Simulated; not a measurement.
# H_i (bond centre, by O) in Al2O3 (R-3c), charge −1

How does the lattice of Al2O3 (R-3c) respond to H_i (bond centre, by O) at charge −1, and which states lie at the filling edge? The model is a cell of 80 host atoms with 1 H put in.

Main program and level: unnamed code; plane-wave PAW DFT, PBEsol; relaxation and single points of a defect supercell at fixed charge in a uniform background.

## (1) The starting structure

The cell holds 81 atoms: 32 Al, 48 O and 1 H. Its edges and angles: a = 10.278 Å, b = 10.278 Å, c = 10.278 Å, α = 55.3°, β = 55.3°, γ = 55.3°. It derives from Al2O3 (space group R-3c). Nearest the centre at fractional (0.526, 0.352, 0.449): H81 at 0.00 Å, Al2 at 0.93 Å, O49 at 0.93 Å, O18 at 2.13 Å, O47 at 2.19 Å, O26 at 2.24 Å, Al53 at 2.24 Å, O20 at 2.24 Å. The cell carries charge −1.

Known beforehand: the electronic dielectric constant, (3.29, 3.29, 3.26), and the static one, (9.66, 9.66, 11.75), from a response run on this crystal (DFPT, PBEsol) at that run's own cell.

The cell's shortest repeat is 9.5 Å.

## (2) Relaxation, PBEsol

Each atom starts 0.05 Å or so off its site in a random direction. Forces are taken at one point at (¼, ¼, ¼). The cell holds 1 electron more than the neutral one, with a uniform background that keeps it neutral on the whole.

qm1.relax/input.yaml

```yaml
crystal:
  lattice:
    - [4.77330533, 2.75586912, 8.67524507]
    - [-4.77330533, 2.75586912, 8.67524507]
    - [0.0, -5.51173823, 8.67524507]
  atoms:
    - { symbol: Al, position: [0.3239766, 0.3239766, 0.3239766] }
    - { symbol: Al, position: [0.4260234, 0.4260234, 0.4260234] }
    - { symbol: Al, position: [0.0739766, 0.0739766, 0.0739766] }
    - { symbol: Al, position: [0.1760234, 0.1760234, 0.1760234] }
    - { symbol: O, position: [0.22208415, 0.02791585, 0.375] }
    - { symbol: O, position: [0.47208415, 0.125, 0.27791585] }
    - { symbol: O, position: [0.02791585, 0.375, 0.22208415] }
    - { symbol: O, position: [0.375, 0.22208415, 0.02791585] }
    - { symbol: O, position: [0.125, 0.27791585, 0.47208415] }
    - { symbol: O, position: [0.27791585, 0.47208415, 0.125] }
    - { symbol: Al, position: [0.3239766, 0.3239766, 0.8239766] }
    - { symbol: Al, position: [0.4260234, 0.4260234, 0.9260234] }
    - { symbol: Al, position: [0.0739766, 0.0739766, 0.5739766] }
    - { symbol: Al, position: [0.1760234, 0.1760234, 0.6760234] }
    - { symbol: O, position: [0.22208415, 0.02791585, 0.875] }
    - { symbol: O, position: [0.47208415, 0.125, 0.77791585] }
    - { symbol: O, position: [0.02791585, 0.375, 0.72208415] }
    - { symbol: O, position: [0.375, 0.22208415, 0.52791585] }
    - { symbol: O, position: [0.125, 0.27791585, 0.97208415] }
    - { symbol: O, position: [0.27791585, 0.47208415, 0.625] }
    - { symbol: Al, position: [0.3239766, 0.8239766, 0.3239766] }
    - { symbol: Al, position: [0.4260234, 0.9260234, 0.4260234] }
    - { symbol: Al, position: [0.0739766, 0.5739766, 0.0739766] }
    - { symbol: Al, position: [0.1760234, 0.6760234, 0.1760234] }
    - { symbol: O, position: [0.22208415, 0.52791585, 0.375] }
    - { symbol: O, position: [0.47208415, 0.625, 0.27791585] }
    - { symbol: O, position: [0.02791585, 0.875, 0.22208415] }
    - { symbol: O, position: [0.375, 0.72208415, 0.02791585] }
    - { symbol: O, position: [0.125, 0.77791585, 0.47208415] }
    - { symbol: O, position: [0.27791585, 0.97208415, 0.125] }
    - { symbol: Al, position: [0.3239766, 0.8239766, 0.8239766] }
    - { symbol: Al, position: [0.4260234, 0.9260234, 0.9260234] }
    - { symbol: Al, position: [0.0739766, 0.5739766, 0.5739766] }
    - { symbol: Al, position: [0.1760234, 0.6760234, 0.6760234] }
    - { symbol: O, position: [0.22208415, 0.52791585, 0.875] }
    - { symbol: O, position: [0.47208415, 0.625, 0.77791585] }
    - { symbol: O, position: [0.02791585, 0.875, 0.72208415] }
    - { symbol: O, position: [0.375, 0.72208415, 0.52791585] }
    - { symbol: O, position: [0.125, 0.77791585, 0.97208415] }
    - { symbol: O, position: [0.27791585, 0.97208415, 0.625] }
    - { symbol: Al, position: [0.8239766, 0.3239766, 0.3239766] }
    - { symbol: Al, position: [0.9260234, 0.4260234, 0.4260234] }
    - { symbol: Al, position: [0.5739766, 0.0739766, 0.0739766] }
    - { symbol: Al, position: [0.6760234, 0.1760234, 0.1760234] }
    - { symbol: O, position: [0.72208415, 0.02791585, 0.375] }
    - { symbol: O, position: [0.97208415, 0.125, 0.27791585] }
    - { symbol: O, position: [0.52791585, 0.375, 0.22208415] }
    - { symbol: O, position: [0.875, 0.22208415, 0.02791585] }
    - { symbol: O, position: [0.625, 0.27791585, 0.47208415] }
    - { symbol: O, position: [0.77791585, 0.47208415, 0.125] }
    - { symbol: Al, position: [0.8239766, 0.3239766, 0.8239766] }
    - { symbol: Al, position: [0.9260234, 0.4260234, 0.9260234] }
    - { symbol: Al, position: [0.5739766, 0.0739766, 0.5739766] }
    - { symbol: Al, position: [0.6760234, 0.1760234, 0.6760234] }
    - { symbol: O, position: [0.72208415, 0.02791585, 0.875] }
    - { symbol: O, position: [0.97208415, 0.125, 0.77791585] }
    - { symbol: O, position: [0.52791585, 0.375, 0.72208415] }
    - { symbol: O, position: [0.875, 0.22208415, 0.52791585] }
    - { symbol: O, position: [0.625, 0.27791585, 0.97208415] }
    - { symbol: O, position: [0.77791585, 0.47208415, 0.625] }
    - { symbol: Al, position: [0.8239766, 0.8239766, 0.3239766] }
    - { symbol: Al, position: [0.9260234, 0.9260234, 0.4260234] }
    - { symbol: Al, position: [0.5739766, 0.5739766, 0.0739766] }
    - { symbol: Al, position: [0.6760234, 0.6760234, 0.1760234] }
    - { symbol: O, position: [0.72208415, 0.52791585, 0.375] }
    - { symbol: O, position: [0.97208415, 0.625, 0.27791585] }
    - { symbol: O, position: [0.52791585, 0.875, 0.22208415] }
    - { symbol: O, position: [0.875, 0.72208415, 0.02791585] }
    - { symbol: O, position: [0.625, 0.77791585, 0.47208415] }
    - { symbol: O, position: [0.77791585, 0.97208415, 0.125] }
    - { symbol: Al, position: [0.8239766, 0.8239766, 0.8239766] }
    - { symbol: Al, position: [0.9260234, 0.9260234, 0.9260234] }
    - { symbol: Al, position: [0.5739766, 0.5739766, 0.5739766] }
    - { symbol: Al, position: [0.6760234, 0.6760234, 0.6760234] }
    - { symbol: O, position: [0.72208415, 0.52791585, 0.875] }
    - { symbol: O, position: [0.97208415, 0.625, 0.77791585] }
    - { symbol: O, position: [0.52791585, 0.875, 0.72208415] }
    - { symbol: O, position: [0.875, 0.72208415, 0.52791585] }
    - { symbol: O, position: [0.625, 0.77791585, 0.97208415] }
    - { symbol: O, position: [0.77791585, 0.97208415, 0.625] }
    - { symbol: H, position: [0.525524, 0.35206, 0.448988] }
  host:
    repeats: [2, 2, 2]
    atoms:
      - { symbol: Al, position: [0.6479532, 0.6479532, 0.6479532] }
      - { symbol: Al, position: [0.8520468, 0.8520468, 0.8520468] }
      # ... 8 more atoms of the perfect host
total_charge: -1
basis:
  ecutwfc: 420
  xc_grid: 2
hamiltonian:
  xc: pbesol
  pseudopotentials: { kind: paw, paw: { folder: soft_1 }, xc_functional: pbe }
kpoints:
  mp_grid: { grid: [1, 1, 1], shift: [0.25, 0.25, 0.25] }
scf:
  occupations: { method: fixed }
  max_iter: 80
output:
  forces: true
  charged_corrections:
    epsilon: [3.29, 3.29, 3.26]
    static_epsilon: [9.66, 9.66, 11.75]
    defect_position: [0.525524, 0.35206, 0.448988]
relax:
  f_tol: 0.02
  max_steps: 80
  random_displacement: { amplitude: 0.05, seed: 3669 }
checkpoint:
  write: "../qm1.relax.run"
  compress: false
  write_wavefunctions: true
  write_every: 100000
```

Started as:

```console
$ dft run input.yaml --threads 4 --pin off --max-ram 7536MiB --backend cpu --events-out ev --progress --plain --runs-dir out
```

Numbers of over 12 decimals in the logs are rounded to 6 here.

What it wrote:

```text
[... repeated set-up lines and file paths are left out, and long positions are rounded to six places ...]
Engine: dft, x86_64-unknown-linux-gnu
Pseudopotentials: kind: paw
Pseudopotential: Al, paw, valence charge 3, recommended cutoff 420 eV (normal), soft_1/Al.paw
Pseudopotential: O, paw, valence charge 6, recommended cutoff 420 eV (normal), soft_1/O.paw
Pseudopotential: H, paw, valence charge 1, recommended cutoff 420 eV (normal), soft_1/H.paw
Functional definition: PBEsol
  exchange = pbesol_x
  correlation = pbesol_c
Crystal: 81 atoms, lattice volume = 684.717 Å³
Basis set: ecut = 420 eV, 13355 PW (Γ), exchange–correlation on 144×144×144 points (8 copies of the dense FFT grid, shifted against one another)
Bands: 274, of which v1, the nominal top of the filled ones, is band 193 counted from 1 (192 counted from 0)
Symmetry: 1 space group operations
k-points: 1
Non-local potential: Al, projectors of the file, l = 0: 2, l = 1: 2, l = 2: 1
Non-local potential: O, projectors of the file, l = 0: 2, l = 1: 2, l = 2: 1
Non-local potential: H, projectors of the file, l = 0: 2, l = 1: 1
PAW form: soft (Blöchl's): semilocal exchange-correlation on the pseudo side does not see the compensation charge
PAW frozen core: Al, regenerated for the run's functional, and the local potential with it (the file was generated under x = pbe(κ = 0.804, μ = 0.219515), c = pbe(β = 0.066725))
PAW frozen core: O, regenerated for the run's functional, and the local potential with it (the file was generated under x = pbe(κ = 0.804, μ = 0.219515), c = pbe(β = 0.066725))
PAW one-centre angular grid: Al, 110 points (default); XC on 64 Gauss nodes
PAW one-centre angular grid: O, 110 points (default); XC on 64 Gauss nodes
PAW one-centre angular grid: H, 110 points (default); XC on 64 Gauss nodes
Initial density: superposition of atomic densities (chi_scale 0.1, normalization cell, long waves kept (reshape's long-wave potential 0.06 eV rms))
Initial wavefunctions: pseudopotential atomic-orbital guess
Functional: x = pbesol(κ = 0.804, μ = 0.123457), c = pbesol(β = 0.046)
SCF iter   1: F=—  HF=-43840.422191 eV  |F-HF|=—  |Δ(HF+E_count)|=         —  Δρ=1.14e-1  dr2=8.43e1  ethr=3.10e-3  ⟨swp⟩=5.0  Hψ=893  notcnv=0  defer=79
preconditioner: auto → Resta (q_TF=auto, 2.480 Å⁻¹)  ε∞=3.3  [insulator: Δε(μ)=1.130 eV  Ē_g=18.260 eV  n_scr=174 (ndim 8)  ℏωp=27.8 eV  f_vac=0.000  ε∞_Penn≈3.3]
SCF iter   2: F=—  HF=-43818.065914 eV  |F-HF|=—  |Δ(HF+E_count)|=    2.24e1  Δρ=4.13e-2  dr2=5.86e0  ethr=3.10e-3  ⟨swp⟩=3.0  Hψ=484  notcnv=0  defer=79
SCF iter   3: F=—  HF=-43816.724660 eV  |F-HF|=—  |Δ(HF+E_count)|=    1.34e0  Δρ=1.98e-2  dr2=1.57e0  ethr=1.52e-3  ⟨swp⟩=2.0  Hψ=284  notcnv=0  defer=79
SCF iter   4: F=—  HF=-43816.453922 eV  |F-HF|=—  |Δ(HF+E_count)|=   2.71e-1  Δρ=4.82e-3  dr2=2.18e-1  ethr=4.07e-4  ⟨swp⟩=3.0  Hψ=397  notcnv=0  defer=79
SCF iter   5: F=—  HF=-43816.423441 eV  |F-HF|=—  |Δ(HF+E_count)|=   3.05e-2  Δρ=1.27e-3  dr2=6.55e-3  ethr=5.65e-5  ⟨swp⟩=3.0  Hψ=479  notcnv=0  defer=79
SCF iter   6: F=—  HF=-43816.427104 eV  |F-HF|=—  |Δ(HF+E_count)|=   3.66e-3  Δρ=3.76e-4  dr2=7.73e-4  ethr=1.70e-6  ⟨swp⟩=3.0  Hψ=396  notcnv=0  defer=79
SCF iter   7: F=—  HF=-43816.427165 eV  |F-HF|=—  |Δ(HF+E_count)|=   6.11e-5  Δρ=1.47e-4  dr2=1.17e-4  ethr=2.00e-7  ⟨swp⟩=2.0  Hψ=393  notcnv=0  defer=79
SCF iter   8: F=-43816.427166 eV  HF=-43816.427166 eV  |F-HF|=4.19e-7  |Δ(HF+E_count)|=   4.14e-7  Δρ=3.45e-5  dr2=8.26e-6  ethr=2.59e-9  ⟨swp⟩=3.0  Hψ=1009  notcnv=0
SCF 1 converged in 8 iterations: F = -43816.427166 eV  dr2 = 8.26e-6
  greatest PAW one-centre occupation: 0.886 electrons in one spin orbital (limit 2), on the O atom at site 48 (counted from 0), in its partial waves of l = 0
relax step   1: F+E_penalty+E_count = -43816.42716619 eV  Δ(F+E_penalty+E_count) = +0.000e0 eV  max|allowed force component| = 2.974e1 eV/Å  Δτ_max = 0.0000 Å  (8 SCF iters, dr2 threshold 1.00e-5 eV, accepted)
[... the SCF cycles and remarks between the steps are left out from here to the last step ...]
relax step   2: F+E_penalty+E_count = -43822.21957238 eV  Δ(F+E_penalty+E_count) = -5.792e0 eV  max|allowed force component| = 1.612e1 eV/Å  Δτ_max = 0.1035 Å  (7 SCF iters, dr2 threshold 1.00e-4 eV, accepted)
relax step   3: F+E_penalty+E_count = -43826.62911358 eV  Δ(F+E_penalty+E_count) = -4.410e0 eV  max|allowed force component| = 5.469e0 eV/Å  Δτ_max = 0.1949 Å  (9 SCF iters, dr2 threshold 1.00e-4 eV, accepted)
relax step   4: F+E_penalty+E_count = -43828.22211069 eV  Δ(F+E_penalty+E_count) = -1.593e0 eV  max|allowed force component| = 4.478e0 eV/Å  Δτ_max = 0.2000 Å  (7 SCF iters, dr2 threshold 1.00e-4 eV, accepted)
relax step   5: F+E_penalty+E_count = -43829.32479858 eV  Δ(F+E_penalty+E_count) = -1.103e0 eV  max|allowed force component| = 3.649e0 eV/Å  Δτ_max = 0.1954 Å  (6 SCF iters, dr2 threshold 1.00e-4 eV, accepted)
relax step   6: F+E_penalty+E_count = -43830.04599885 eV  Δ(F+E_penalty+E_count) = -7.212e-1 eV  max|allowed force component| = 2.252e0 eV/Å  Δτ_max = 0.1935 Å  (6 SCF iters, dr2 threshold 1.00e-4 eV, accepted)
relax step   7: F+E_penalty+E_count = -43830.48599929 eV  Δ(F+E_penalty+E_count) = -4.400e-1 eV  max|allowed force component| = 9.476e-1 eV/Å  Δτ_max = 0.2000 Å  (5 SCF iters, dr2 threshold 1.00e-4 eV, accepted)
relax step   8: F+E_penalty+E_count = -43830.80521668 eV  Δ(F+E_penalty+E_count) = -3.192e-1 eV  max|allowed force component| = 6.791e-1 eV/Å  Δτ_max = 0.2000 Å  (5 SCF iters, dr2 threshold 1.00e-4 eV, accepted)
relax step   9: F+E_penalty+E_count = -43831.06533350 eV  Δ(F+E_penalty+E_count) = -2.601e-1 eV  max|allowed force component| = 6.962e-1 eV/Å  Δτ_max = 0.2000 Å  (5 SCF iters, dr2 threshold 8.17e-5 eV, accepted)
relax step  10: F+E_penalty+E_count = -43831.36190705 eV  Δ(F+E_penalty+E_count) = -2.966e-1 eV  max|allowed force component| = 7.925e-1 eV/Å  Δτ_max = 0.1974 Å  (5 SCF iters, dr2 threshold 1.00e-4 eV, accepted)
relax step  11: F+E_penalty+E_count = -43831.76023785 eV  Δ(F+E_penalty+E_count) = -3.983e-1 eV  max|allowed force component| = 8.576e-1 eV/Å  Δτ_max = 0.1952 Å  (6 SCF iters, dr2 threshold 1.00e-4 eV, accepted)
relax step  12: F+E_penalty+E_count = -43831.97917576 eV  Δ(F+E_penalty+E_count) = -2.189e-1 eV  max|allowed force component| = 1.559e-1 eV/Å  Δτ_max = 0.1704 Å  (5 SCF iters, dr2 threshold 1.00e-4 eV, accepted)
relax step  13: F+E_penalty+E_count = -43831.98408721 eV  Δ(F+E_penalty+E_count) = -4.911e-3 eV  max|allowed force component| = 1.805e-2 eV/Å  Δτ_max = 0.0094 Å  (5 SCF iters, dr2 threshold 1.52e-6 eV, accepted)
iter 1 solved again at ethr=5.49e-11 eV; its pass at ethr=3.10e-3 eV (dr2=2.12e-7 eV) is discarded
SCF iter   1: F=—  HF=-43831.984086 eV  |F-HF|=—  |Δ(HF+E_count)|=         —  Δρ=6.27e-6  dr2=2.15e-7  ethr=5.49e-11  ⟨swp⟩=1.0  Hψ=623  notcnv=0  defer=77
SCF iter   2: F=-43831.984087 eV  HF=-43831.984087 eV  |F-HF|=2.98e-9  |Δ(HF+E_count)|=   9.33e-7  Δρ=2.32e-6  dr2=3.74e-8  ethr=2.59e-11  ⟨swp⟩=2.0  Hψ=858  notcnv=0
SCF 14 converged in 2 iterations: F = -43831.984087 eV  dr2 = 3.74e-8
relax step  14: F+E_penalty+E_count = -43831.98408729 eV  Δ(F+E_penalty+E_count) = -8.433e-8 eV  max|allowed force component| = 1.808e-2 eV/Å  Δτ_max = 0.0000 Å  (2 SCF iters, accepted)
NSCF: frozen V_eff on 1 k-points
the band table was solved once a step of the walk had ended and its energy, with any forces and stress, was formed, with the checks that follow a solve (1383 applications of the Hamiltonian). They found nothing against the state; [...]
SCF converged after 2 iterations
Free energy (F): -43831.984087 eV
Harris-Foulkes:  -43831.984087 eV  (|F-HF|=2.98e-9)
Internal energy: -43831.984087 eV  (E = F + TS)
E sigma→0 (E₀):  -43831.984087 eV
Fermi energy:    10.346374 eV
--- Per-component energies (eV) ---
  E_band       = 481.803289
  E_kinetic    = 9131.033587
  E_local      = -15664.758088  (includes V_loc(G=0)·N_el)
  E_nonlocal   = 2831.902443
  E_hartree    = 5927.758477
  E_xc         = -4701.239505
  E_vxc        = -5442.126873  (∫ρ·V_xc dr)
  E_paw        = -22182.283443  (= ΣΔE_a)
  E_vpaw       = -2229.802621  (= ΣTr[D̂ρ^β])
  E_aug_tail   = 0.036924  (compensation charges beyond the density's cutoff)
  E_ewald      = -19176.740753
  E_core_change = 2.306270  (= ΣΔE_core)
  E_smearing   = -0.000000  (= −TS)
  E_closure    = -0.000000  (closes the sum)
  E_deformation_potential = -18.603674  (in the stress; not in F)
  Σ components = -43831.984087   (vs F -43831.984087, Δ=0.00e0)
--- Forces (eV/Å), atoms counted from 1 ---
  atom   1  Al     0.00197769    -0.00045502     0.00831267
  atom   2  Al     0.00382578    -0.00014557     0.01031791
  [... 15 atoms left out ...]
  atom  18  O     -0.00363824     0.00640311     0.00448103
  [... 1 atom left out ...]
  atom  20  O     -0.00148680    -0.00216958    -0.00156977
  [... 5 atoms left out ...]
  atom  26  O      0.00362522     0.00551016    -0.00148731
  [... 14 atoms left out ...]
  atom  41  Al     0.00644903    -0.00463640    -0.00684892
  [... 5 atoms left out ...]
  atom  47  O     -0.00363608    -0.00531003     0.00455163
  [... 1 atom left out ...]
  atom  49  O      0.00044912    -0.00260550    -0.00301284
  [... 3 atoms left out ...]
  atom  53  Al    -0.00121250     0.00909041     0.01808037
  atom  54  Al     0.00771708    -0.00012940     0.00358779
  [... 26 atoms left out ...]
  atom  81  H     -0.00211259     0.00014530     0.00042781
  max |Σ_I F_I| component: 7.79e-6 eV/Å
--- Charged-cell corrections in eV (Makov–Payne, q = -1.000 e, ε = [9.660, 9.660, 11.750]) ---
  F (periodic)     = -43831.984087  (uncorrected; the corrections below are reported, never added to it)
  E_corr1          = +0.228800  (monopole, q²α_M/2ε̄L, of the cell on which ε is isotropic)
  F Makov-Payne    = -43831.755288  (F + E_corr1; no measured alignment; for a localised charge, not one spread in a band: unchecked)
  no potential alignment in this run, which stands beside a crystal: run the host's input off dft write-host-input, and read the two finished runs by dft place-levels (neither reads a slab, a wire or a sheet, whose cell leaves a vacuum)
--- Band table (eV) ---
  k-point 0: bands = ["-11.5459", "-11.0254", "-10.5898", "-10.5892", [... 266 left out ...] "20.5907", "20.5994", "20.6886", "20.6888"]
--- Relaxed structure (14 steps of the walk, 14 accepted, 0 SCFs on fresh bases) ---
  F+E_penalty+E_count = -43831.98408729 eV   max|allowed force component| = 1.808e-2 eV/Å
  atoms:
    - { symbol: Al, position: [0.327552, 0.325960, 0.327167] }
    - { symbol: Al, position: [0.435706, 0.434094, 0.435307] }
    [... 15 atoms left out ...]
    - { symbol: O, position: [0.375182, 0.221376, 0.529888] }
    [... 1 atom left out ...]
    - { symbol: O, position: [0.261265, 0.467271, 0.638288] }
    [... 5 atoms left out ...]
    - { symbol: O, position: [0.468818, 0.637098, 0.260902] }
    [... 14 atoms left out ...]
    - { symbol: Al, position: [0.827744, 0.322105, 0.321772] }
    [... 5 atoms left out ...]
    - { symbol: O, position: [0.530280, 0.373570, 0.222601] }
    [... 1 atom left out ...]
    - { symbol: O, position: [0.638738, 0.259631, 0.468440] }
    [... 3 atoms left out ...]
    - { symbol: Al, position: [0.574343, 0.070657, 0.572202] }
    - { symbol: Al, position: [0.677788, 0.170654, 0.675877] }
    [... 26 atoms left out ...]
    - { symbol: H, position: [0.500065, 0.498303, 0.499606] }
```

Elapsed: 57 s, on 4 threads of Intel Xeon 6975P-C (Granite Rapids), shared host; peak memory 1.4 GiB.

Step by step:

| step | energy less that of the first step (eV) | largest force component (eV/Å) |
| --- | --- | --- |
| 1 | 0.0000 | 29.7363 |
| 2 | -5.7924 | 16.1217 |
| 3 | -10.2019 | 5.4692 |
| 4 | -11.7949 | 4.4780 |
| 5 | -12.8976 | 3.6493 |
| 6 | -13.6188 | 2.2517 |
| 7 | -14.0588 | 0.9476 |
| 8 | -14.3781 | 0.6791 |
| 9 | -14.6382 | 0.6962 |
| 10 | -14.9347 | 0.7925 |
| 11 | -15.3331 | 0.8576 |
| 12 | -15.5520 | 0.1559 |
| 13 | -15.5569 | 0.0181 |
| 14 | -15.5569 | 0.0181 |

The atoms that moved most (Å, from the sites as typed, ahead of the random displacement, the mean shift of all atoms taken out):

```
atom      dx      dy      dz  length
 H81  -0.817   0.055   1.486   1.697
Al73   0.011  -0.001  -0.271   0.271
 Al2   0.010  -0.001   0.234   0.234
 O49   0.155   0.009  -0.072   0.171
 O20  -0.054  -0.131  -0.072   0.159
 O26  -0.071   0.120  -0.072   0.157
 O57   0.091  -0.121   0.035   0.156
 O65   0.074   0.130   0.035   0.154
```

The largest force component ends at 0.0181 eV/Å, within the tolerance of 0.02 eV/Å. The energy fell by 15.56 eV, counted from the randomly displaced start.

Neighbours of H81 at the end:

```
atom  distance (Å)
Al73         1.673
 Al2         1.673
 O49         2.133
 O57         2.133
 O65         2.133
 O20         2.134
 O26         2.134
 O38         2.134
```

(Part 1 of 2 ends here.)

[Logs are printed without paths, hosts, clocks, repeated set-up lines and the standing remarks that a program may print on its own settings, such as how far it seeks lower states.]

[Hosts, paths, dates, database ids (printed as entryN), source tags and the programs' standing remarks are cut or masked in the printed files.]

[A defect's name tells the site on which it was built; relaxed atoms can leave that site.]

[For some hosts the program warned that the k-mesh of the response run may be too coarse for force constants and the static dielectric constant; such warnings are not shown here.]
